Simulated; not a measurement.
# Relaxing ThSiO4 (I4_1/amd) (192 atoms)

How does ThSiO4 (I4_1/amd) (192 atoms) relax, and what do bonds, charges and levels look like afterwards?

Method: Kohn-Sham DFT, PBE, norm-conserving pseudopotentials, plane waves.

Report form: the programs' logs are mostly left out.

### 1. The structure

The cell holds 192 atoms: 32 Th, 32 Si and 128 O. Cell: a = 14.296 Å, b = 14.296 Å, c = 12.618 Å, α = 90.0°, β = 90.0°, γ = 90.0°. It derives from ThSiO4 (I4_1/amd), repeated 2×2×2. ThSiO4, space group I4_1/amd, structure from the Crystallography Open Database, 2 x 2 x 2 conventional cells; every coordinate displaced by a Gaussian of 0.02 Å.

Limits known from the start: Sampling is at Γ alone, for a cell whose shortest periodic width is 13 Å. No spin–orbit coupling is included, so levels derived from the heavy atoms are approximate.

### 2. Single point at the start

The forces at the start show how far the geometry lies from a minimum of this functional.

input.yaml

```yaml
crystal:
  lattice:
    - [14.296, 0.0, 0.0]
    - [0.0, 14.296, 0.0]
    - [0.0, 0.0, 12.618]
  atoms:
    - { symbol: Th, position: [0.99881, 0.99907, 0.99982] }
    - { symbol: Th, position: [0.25091, 0.25302, 0.24893] }
    - { symbol: Th, position: [0.99675, 0.25131, 0.12433] }
    - { symbol: Th, position: [0.24968, 0.00046, 0.37092] }
    - { symbol: Si, position: [0.99834, 0.9983, 0.25198] }
    - { symbol: Si, position: [0.24929, 0.24959, 0.99888] }
    - { symbol: Si, position: [0.99829, 0.25024, 0.37286] }
    - { symbol: Si, position: [0.25058, 0.00017, 0.12332] }
    - { symbol: O, position: [2.0e-05, 0.08327, 0.17811] }
    - { symbol: O, position: [0.24897, 0.16532, 0.42975] }
    - { symbol: O, position: [0.41344, 0.24834, 0.3034] }
    - { symbol: O, position: [0.33468, 0.00172, 0.05631] }
    - { symbol: O, position: [0.24927, 0.08528, 0.19495] }
    - { symbol: O, position: [0.00048, 0.16705, 0.44507] }
    - { symbol: O, position: [0.33594, 0.24979, 0.0689] }
    - { symbol: O, position: [0.41321, 0.00186, 0.32375] }
    - { symbol: O, position: [0.08266, 0.00122, 0.32357] }
    - { symbol: O, position: [0.16595, 0.24925, 0.07154] }
    - { symbol: O, position: [0.1652, 0.99948, 0.0521] }
    - { symbol: O, position: [0.08361, 0.24972, 0.30327] }
    - { symbol: O, position: [0.25109, 0.3379, 0.42854] }
    - { symbol: O, position: [0.0014, 0.41654, 0.17859] }
    - { symbol: O, position: [0.00128, 0.33415, 0.4461] }
    - { symbol: O, position: [0.2499, 0.41544, 0.19344] }
    - { symbol: Th, position: [0.99993, 0.9988, 0.50288] }
    - { symbol: Th, position: [0.25103, 0.24817, 0.7506] }
    - { symbol: Th, position: [0.99815, 0.24984, 0.62353] }
    - { symbol: Th, position: [0.2491, 0.0003, 0.8772] }
    - { symbol: Si, position: [0.00051, 0.9991, 0.75111] }
    - { symbol: Si, position: [0.25018, 0.24911, 0.50032] }
    - { symbol: Si, position: [0.00043, 0.25033, 0.87543] }
    - { symbol: Si, position: [0.24972, 0.99779, 0.62559] }
    [... 154 atom lines left out ...]
    - { symbol: O, position: [0.66687, 0.50022, 0.55523] }
    - { symbol: O, position: [0.58309, 0.75002, 0.80466] }
    - { symbol: O, position: [0.75102, 0.83414, 0.93053] }
    - { symbol: O, position: [0.49991, 0.91573, 0.67647] }
    - { symbol: O, position: [0.49692, 0.83602, 0.9487] }
    - { symbol: O, position: [0.74794, 0.91678, 0.69818] }
kpoints:
  mp_grid: { grid: [1, 1, 1] }
hamiltonian:
  xc: pbe
  pseudopotentials: { kind: nc, accuracy: standard }
scf:
  occupations: { method: fixed }
output:
  forces: true
```

Launch:

```console
> dft run input.yaml --threads 16 --pin off --max-ram 31232MiB --backend cpu --events-out ev --progress --plain --runs-dir out
```

The job ended after 2.5 min (16 threads of Arm Neoverse V1, shared host; peak memory 19 GiB; 39 min of CPU time).

Read from the output:

```
free energy            : -212629.1332 eV
free energy per atom   : -1107.4434 eV/atom
SCF cycles             : 13
r.m.s. force component : 3.969 eV/Å
longest force          : 13.1 eV/Å
Fermi energy           : 9.294 eV
```

The r.m.s. force component of 4.0 eV/Å sets the starting point.

Length of the force by element:

```tsv
element	coordination	atoms	mean length of the force (eV/Å)	spread	least	most
O	all	128	8.13	1.55	4.32	13.1
Si	all	32	2.65	1.28	0.528	6.40
Th	all	32	0.701	0.278	0.113	1.27
```

### 3. Relaxation

The atoms are relaxed in the fixed cell, aiming at the force tolerance of the input.

input.yaml: that of step 2 with these lines changed.

```diff
@@ -16 +16,4 @@
   forces: true
+relax:
+  f_tol: 0.03
+  max_steps: 60
```

The job ended after 9.1 min (16 threads; peak memory 19 GiB).

Step by step:

```tsv
step	energy less that of the first step (eV)	largest force component (eV/Å)
1	0.0000	10.0320
2	-49.4605	4.1721
3	-69.9445	0.3928
4	-70.1587	0.0301
5	-70.1605	0.0023
```

The atoms that moved most (Å):

```tsv
atom	dx	dy	dz	length
O134	-0.026	-0.073	0.195	0.210
O165	0.019	0.109	-0.174	0.206
O84	0.090	0.007	-0.182	0.203
O67	-0.096	0.010	-0.171	0.197
O166	0.013	-0.065	-0.183	0.195
O156	0.078	0.027	-0.176	0.194
O24	-0.002	-0.056	0.185	0.193
O12	0.054	-0.023	-0.181	0.190
```

The relaxation changed the energy by -365 meV/atom, and atoms moved by 0.13 Å r.m.s., 0.21 Å at most.

### 4. Structure statistics after relaxation

Bonds before and after, by the cutoffs listed below:

```tsv
pair	bonds before	bonds after	mean before (Å)	mean after (Å)	spread before (Å)	spread after (Å)
O-Si	128	128	1.508	1.644	0.025	0.000
O-Th	256	256	2.508	2.413	0.055	0.045
```

Density 6.68 g/cm³, 13.43 Å³ an atom.

Pair distribution functions g(r), in bins of 0.2 Å:

```tsv
r (Å)	total	O-O	O-Si	O-Th	Si-Si	Si-Th	Th-Th
1.60	2.70	0.00	12.15	0.00	0.00	0.00	0.00
1.80	0.00	0.00	0.00	0.00	0.00	0.00	0.00
2.00	0.00	0.00	0.00	0.00	0.00	0.00	0.00
2.20	0.00	0.00	0.00	0.00	0.00	0.00	0.00
2.40	2.43	0.00	0.00	10.95	0.00	0.00	0.00
2.60	0.56	1.25	0.00	0.00	0.00	0.00	0.00
2.80	1.37	3.08	0.00	0.00	0.00	0.00	0.00
3.00	1.50	3.39	0.00	0.00	0.00	0.00	0.00
3.20	0.35	0.00	0.00	0.00	0.00	6.35	0.00
3.40	1.20	1.36	2.65	0.00	0.00	0.00	0.00
3.60	0.54	1.22	0.00	0.00	0.00	0.00	0.00
3.80	1.22	0.55	4.38	0.00	0.00	0.00	0.00
4.00	0.93	0.00	0.00	0.00	8.35	8.35	8.35
4.20	0.00	0.00	0.00	0.00	0.00	0.00	0.00
4.40	2.23	1.64	1.72	5.05	0.00	0.00	0.00
4.60	1.18	1.14	0.00	3.00	0.00	0.00	0.00
4.80	1.54	1.35	2.87	1.35	0.00	0.00	0.00
5.00	0.28	0.00	0.00	0.00	0.00	4.98	0.00
5.20	1.31	1.79	0.00	2.31	0.00	0.00	0.00
5.40	1.20	2.16	1.09	0.00	0.00	0.00	0.00
5.60	0.23	0.00	1.05	0.00	0.00	0.00	0.00
5.80	0.21	0.46	0.00	0.00	0.00	0.00	0.00
6.00	2.39	1.79	3.56	0.00	10.85	3.65	10.85
6.20	0.93	0.42	0.00	3.37	0.00	0.00	0.00
6.40	0.97	1.19	1.58	0.00	1.60	0.00	1.60
6.60	0.41	0.94	0.00	0.00	0.00	0.00	0.00
6.80	0.92	1.37	0.02	1.40	0.00	0.00	0.00
7.00	0.74	0.33	2.65	0.00	0.00	0.00	0.00
```

Bonds by pair of elements; cutoffs follow the first minimum of g(r), held within bounds set by covalent radii, and pairs that aren't listed don't count as bonded:

```tsv
pair A-B	cutoff (Å)	bonds	mean length (Å)	spread (Å)	shortest (Å)	B about A	A about B
O-Si	2.02	128	1.64	0	1.64	1	4
O-Th	3.18	256	2.41	0.045	2.37	2	8
```

How many atoms have how many bonded neighbours:

```tsv
element	mean	3	4	8
O	3	128	0	0
Si	4	0	32	0
Th	8	0	0	32
```

Bond angles (no mean is given where the spread exceeds 20°):

```tsv
angle	count	mean (°)	spread (°)
O-Th-O	896	-	-
Si-O-Th	256	-	-
O-Si-O	192	110	6.2
Th-O-Th	128	108	0
```

Oxygen atoms by the number of network formers (Si, P, Ge, B, Al, As, Ga) bound to them:

```tsv
network formers bound to O	O atoms	per cent
0	0	0
1	128	100
```

Network units: each former by its oxygen neighbours and how many of them bridge to another former:

```tsv
former	O neighbours	bridging O	atoms
Si	4	0	32
```

By these cutoffs all O atoms have 3, all Si atoms have 4 and all Th atoms have 8 bonded neighbours. Counting bonds to Si alone, not to Th, 0 % of the oxygens join two of these atoms and 100 % one. The commonest Si unit has 4 oxygens, 0 of them shared with other formers (32 of 32 atoms).

### 5. Single point at the relaxed geometry

The electronic structure is read at the final geometry, in a run of its own.

input.yaml

```yaml
crystal:
  lattice:
    - [14.296, 0.0, 0.0]
    - [0.0, 14.296, 0.0]
    - [0.0, 0.0, 12.618]
  atoms:
    - { symbol: Th, position: [0.99985, 9.0e-05, 4.0e-05] }
    - { symbol: Th, position: [0.24984, 0.2501, 0.25003] }
    - { symbol: Th, position: [0.99984, 0.25009, 0.12504] }
    - { symbol: Th, position: [0.24983, 0.0001, 0.37504] }
    - { symbol: Si, position: [0.99982, 8.0e-05, 0.25004] }
    - { symbol: Si, position: [0.24985, 0.25011, 4.0e-05] }
    - { symbol: Si, position: [0.99983, 0.2501, 0.37504] }
    - { symbol: Si, position: [0.24985, 0.00011, 0.12503] }
    - { symbol: O, position: [0.99982, 0.08869, 0.167] }
    - { symbol: O, position: [0.24986, 0.1615, 0.417] }
    - { symbol: O, position: [0.41124, 0.25019, 0.292] }
    - { symbol: O, position: [0.33846, 9.0e-05, 0.042] }
    - { symbol: O, position: [0.24986, 0.08871, 0.20807] }
    - { symbol: O, position: [0.99982, 0.1615, 0.45808] }
    - { symbol: O, position: [0.33845, 0.25015, 0.08308] }
    - { symbol: O, position: [0.41122, 0.00018, 0.33307] }
    - { symbol: O, position: [0.08842, 9.0e-05, 0.33308] }
    - { symbol: O, position: [0.16124, 0.25006, 0.08307] }
    - { symbol: O, position: [0.16125, 0.00012, 0.04199] }
    - { symbol: O, position: [0.08844, 0.25008, 0.292] }
    - { symbol: O, position: [0.24981, 0.33871, 0.417] }
    - { symbol: O, position: [0.99976, 0.41148, 0.167] }
    - { symbol: O, position: [0.99985, 0.3387, 0.45808] }
    - { symbol: O, position: [0.24975, 0.4115, 0.20807] }
    - { symbol: Th, position: [0.99982, 0.0001, 0.50004] }
    - { symbol: Th, position: [0.24986, 0.25012, 0.75004] }
    - { symbol: Th, position: [0.99986, 0.25011, 0.62504] }
    - { symbol: Th, position: [0.24986, 0.00011, 0.87504] }
    - { symbol: Si, position: [0.99985, 0.0001, 0.75004] }
    - { symbol: Si, position: [0.24984, 0.25011, 0.50004] }
    - { symbol: Si, position: [0.99986, 0.2501, 0.87504] }
    - { symbol: Si, position: [0.24983, 0.00011, 0.62503] }
    [... 154 atom lines left out ...]
    - { symbol: O, position: [0.66114, 0.50014, 0.54199] }
    - { symbol: O, position: [0.58829, 0.75016, 0.79199] }
    - { symbol: O, position: [0.74968, 0.83873, 0.917] }
    - { symbol: O, position: [0.49983, 0.91157, 0.667] }
    - { symbol: O, position: [0.49973, 0.83879, 0.95808] }
    - { symbol: O, position: [0.7498, 0.91153, 0.70808] }
kpoints:
  mp_grid: { grid: [1, 1, 1] }
hamiltonian:
  xc: pbe
  pseudopotentials: { kind: nc, accuracy: standard }
scf:
  occupations: { method: fixed }
output:
  forces: true
  stress: true
  populations: true
  dos:
    method: { smearing: { sigma: 0.1 } }
    de: 0.1
    projected: { site_lists: { O: [O], Si: [Si], Th: [Th] } }
  eigenvalues: true
  write_density: true
  write_potential: true
  volumetric_format: npy
```

Elapsed: 4.5 min, on 16 threads; peak memory 19 GiB; 69 min of CPU time.

Read from the output:

```yaml
free_energy: -212699.2936 eV
free_energy_per_atom: -1107.8088 eV/atom
scf_cycles: 12
pressure: 3.219 GPa
r_m_s_force_component: 0.00128 eV/Å
longest_force: 0.00617 eV/Å
fermi_energy: 8.953 eV
spacing_of_highest_filled_and_lowest_empty_level: 5.036 eV
spilling_of_the_projection: 0.00535
```

Löwdin charges by element (they lack the spilled electrons, 0.045 e an atom on average):

```tsv
element	coordination	atoms	mean charge (e)	spread	least	most
O	all	128	-0.675	0	-0.675	-0.675
Si	all	32	1.71	0	1.71	1.71
Th	all	32	1.26	0	1.26	1.26
```

Density of states as counts of states in windows of 1 eV (from the Fermi level), total and the larger projections:

```tsv
from (eV)	to (eV)	total	O p	Th d
-10	-7	0.0	0.0	0.0
-7	-6	22.2	14.2	2.4
-6	-5	39.5	25.0	1.2
-5	-4	69.9	48.4	7.9
-4	-3	118.2	85.9	7.8
-3	-2	131.2	105.2	13.4
-2	-1	215.4	187.3	9.1
-1	0	163.8	150.5	2.4
0	1	7.8	7.3	0.0
1	4	0.0	0.0	0.0
4	5	1.0	0.0	0.1
```

With fixed occupations the program's Fermi level is the highest filled level; weight inside the gap is the broadening of levels at its edges.

Between -26 and -10 eV lie 448 more states.

The stored curve holds about 1216 of the 1600 electrons; the rest, give or take the few that broadening carries across the Fermi level, lie in deeper levels below its range.

The levels nearest the highest filled one (over half full), pooled over k-points and spins:

```tsv
level less the highest filled one (eV)	occupation
-0.0664	2
-0.0593	2
-1.0e-4	2
-1.0e-4	2
0	2
0	2
5.04	0
5.06	0
5.06	0
5.14	0
5.14	0
5.14	0
```

Valence density in the ac plane at fractional y = 0.000, with atoms of Th and Si and O within 0.2 Å of it. It is the smooth field of the valence electrons, not physical close to the nuclei.

Ten even steps from '0' (0.0 e/Å³) to '9' (7.6 e/Å³), each cell a mean:
```
8820000000000000014988200000000000000149
2100000025631000001221000000256310000012
0011100169593001110000111001695930011100
0146620149882014662001466201498820146620
0135510002210003542001355100022100035420
0001000000000000000000010000000000000000
0000000000000000000000000000000000000000
0000000000000000000000000000000000000000
0000000000000000000000000000000000000000
0000012110001210000000000121100012100000
6310146620014662001563101466200146620015
5930035410002551016959300354100025510169
8820000000000000014988200000000000000149
2100000025631000001221000000256310000012
0011100169593001110000111001695930011100
0146620149882014662001466201498820146620
0135510002210003542001355100022100035420
0001000000000000000000010000000000000000
0000000000000000000000000000000000000000
0000000000000000000000000000000000000000
0000000000000000000000000000000000000000
0000012110001210000000000121100012100000
6310146620014662001563101466200146620015
5930035410002551016959300354100025510169
```
Columns run along a (14.3 Å), rows up along c (12.6 Å). Atoms in or near the plane, at fractional coordinates: Th at (0.00, 0.00), Th at (0.25, 0.38), Si at (0.00, 0.25), Si at (0.25, 0.13), O at (0.34, 0.04), O at (0.41, 0.33), O at (0.09, 0.33), O at (0.16, 0.04), Th at (0.00, 0.50), Th at (0.25, 0.88), Si at (0.00, 0.75), Si at (0.25, 0.63), O at (0.34, 0.54), O at (0.41, 0.83) and more.

Electrostatic potential energy in the ac plane at fractional y = 0.000, with atoms of Th and Si and O within 0.2 Å of it. With pseudopotentials it is smooth inside the atoms' cores, unlike the true potential.

Ten even steps from '0' (-118 eV) to '9' (15 eV), each cell a mean:
```
2168999998899999984121689999988999999841
6789999873257999998667899998732579999986
9999999722605899999999999997226058999999
9974589841216897458999745898412168974589
7876699986678998668878766999866789986688
4689999999999999997546899999999999999975
5789999999999999997657899999999999999976
8999999987789999999889999999877899999998
9999999975468999999999999999754689999999
8999998876578899999889999988765788999998
2579974588887458986325799745888874589863
6058986799998669972260589867999986699722
2168999998899999984121689999988999999841
6789999873257999998667899998732579999986
9999999722605899999999999997226058999999
9974589841216897458999745898412168974589
7876699986678998668878766999866789986688
4689999999999999997546899999999999999975
5789999999999999997657899999999999999976
8999999987789999999889999999877899999998
9999999975468999999999999999754689999999
8999998876578899999889999988765788999998
2579974588887458986325799745888874589863
6058986799998669972260589867999986699722
```
Columns run along a (14.3 Å; values clipped at the 3rd and 97th percentile), rows up along c (12.6 Å). Atoms in or near the plane, at fractional coordinates: Th at (0.00, 0.00), Th at (0.25, 0.38), Si at (0.00, 0.25), Si at (0.25, 0.13), O at (0.34, 0.04), O at (0.41, 0.33), O at (0.09, 0.33), O at (0.16, 0.04), Th at (0.00, 0.50), Th at (0.25, 0.88), Si at (0.00, 0.75), Si at (0.25, 0.63), O at (0.34, 0.54), O at (0.41, 0.83) and more.

Mean Löwdin charges: O -0.68, Si +1.71, Th +1.26 e (they miss 0.53 % of the electrons, so they add up to more than the cell's charge).

Local excerpt of 13 atoms (numbers count through the whole input) about Si54, picked at random; x, y, z are measured from there.

```tsv
atom	x	y	z	distance (Å)	bonds	Löwdin charge (e)
Si54	0.00	0.00	0.00	0.00	4	1.71
O63	1.27	0.00	1.05	1.64	3	-0.68
O82	0.00	-1.27	-1.05	1.64	3	-0.68
O93	0.00	1.27	-1.05	1.64	3	-0.68
O66	-1.27	0.00	1.05	1.64	3	-0.68
Th50	0.00	0.00	3.15	3.15	8	1.26
Th74	0.00	0.00	-3.15	3.15	8	1.26
O92	-2.31	0.00	-2.63	3.49	3	-0.68
O72	0.00	2.31	2.62	3.49	3	-0.68
O61	0.00	-2.31	2.63	3.49	3	-0.68
O83	2.31	0.00	-2.63	3.50	3	-0.68
O19	-1.26	3.57	0.53	3.83	3	-0.68
O95	-3.57	1.27	-0.53	3.83	3	-0.68
```

The column of bonds counts only the pairs O-Si within 2.02 Å, O-Th within 3.18 Å; other neighbours, such as metal atoms beside each other in a compound, aren't counted, and periodic images can show an atom twice.

### 6. Results

```json
{"energy change in the relaxation": "-365.4 meV/atom", "r.m.s. displacement": "0.132 Å", "largest displacement": "0.21 Å", "free energy per atom": "-1107.8088 eV/atom", "density": "6.679 g/cm³", "pressure": "3.219 GPa", "r.m.s. force component": "0.00128 eV/Å", "gap (highest filled to lowest empty level)": "5.036 eV", "wall time of the 3 DFT runs": "16 min"}
```

**Reading.** Relaxation lowers the energy by 365 meV/atom and moves atoms by 0.13 Å r.m.s.; the r.m.s. force component goes from 4.0 to 0.0013 eV/Å. By the final cutoffs no bond was broken or made. From the first step to the last the energy fell by 70.160 eV, and the largest move was 0.21 Å (O134). The O-Si bonds change most in mean length: from 1.508 Å (spread 0.025) to 1.644 Å (spread 0.000). With the cutoffs above, all O atoms have 3, all Si atoms have 4 and all Th atoms have 8 bonded neighbours. Counting bonds to Si alone, not to Th, 0 % of the oxygens join two of these atoms and 100 % one. The highest filled and lowest empty levels differ by 5.04 eV at Γ alone; the mesh holds the band edges only if they fold onto it, so the gap at this level can be narrower or closed.

**Limits.** Forces of over 1 eV/Å at the start, largest on O, show that the listed positions lie far from a minimum at this level. The pressure of 3.2 GPa shows the cell to be compressed for this functional.

[Logs are printed without paths, hosts, clocks, repeated set-up lines and the standing remarks that a program may print on its own settings, such as how far it seeks lower states.]

[Hosts, paths, dates, database ids (printed as entryN), source tags and the programs' standing remarks are cut or masked in the printed files.]
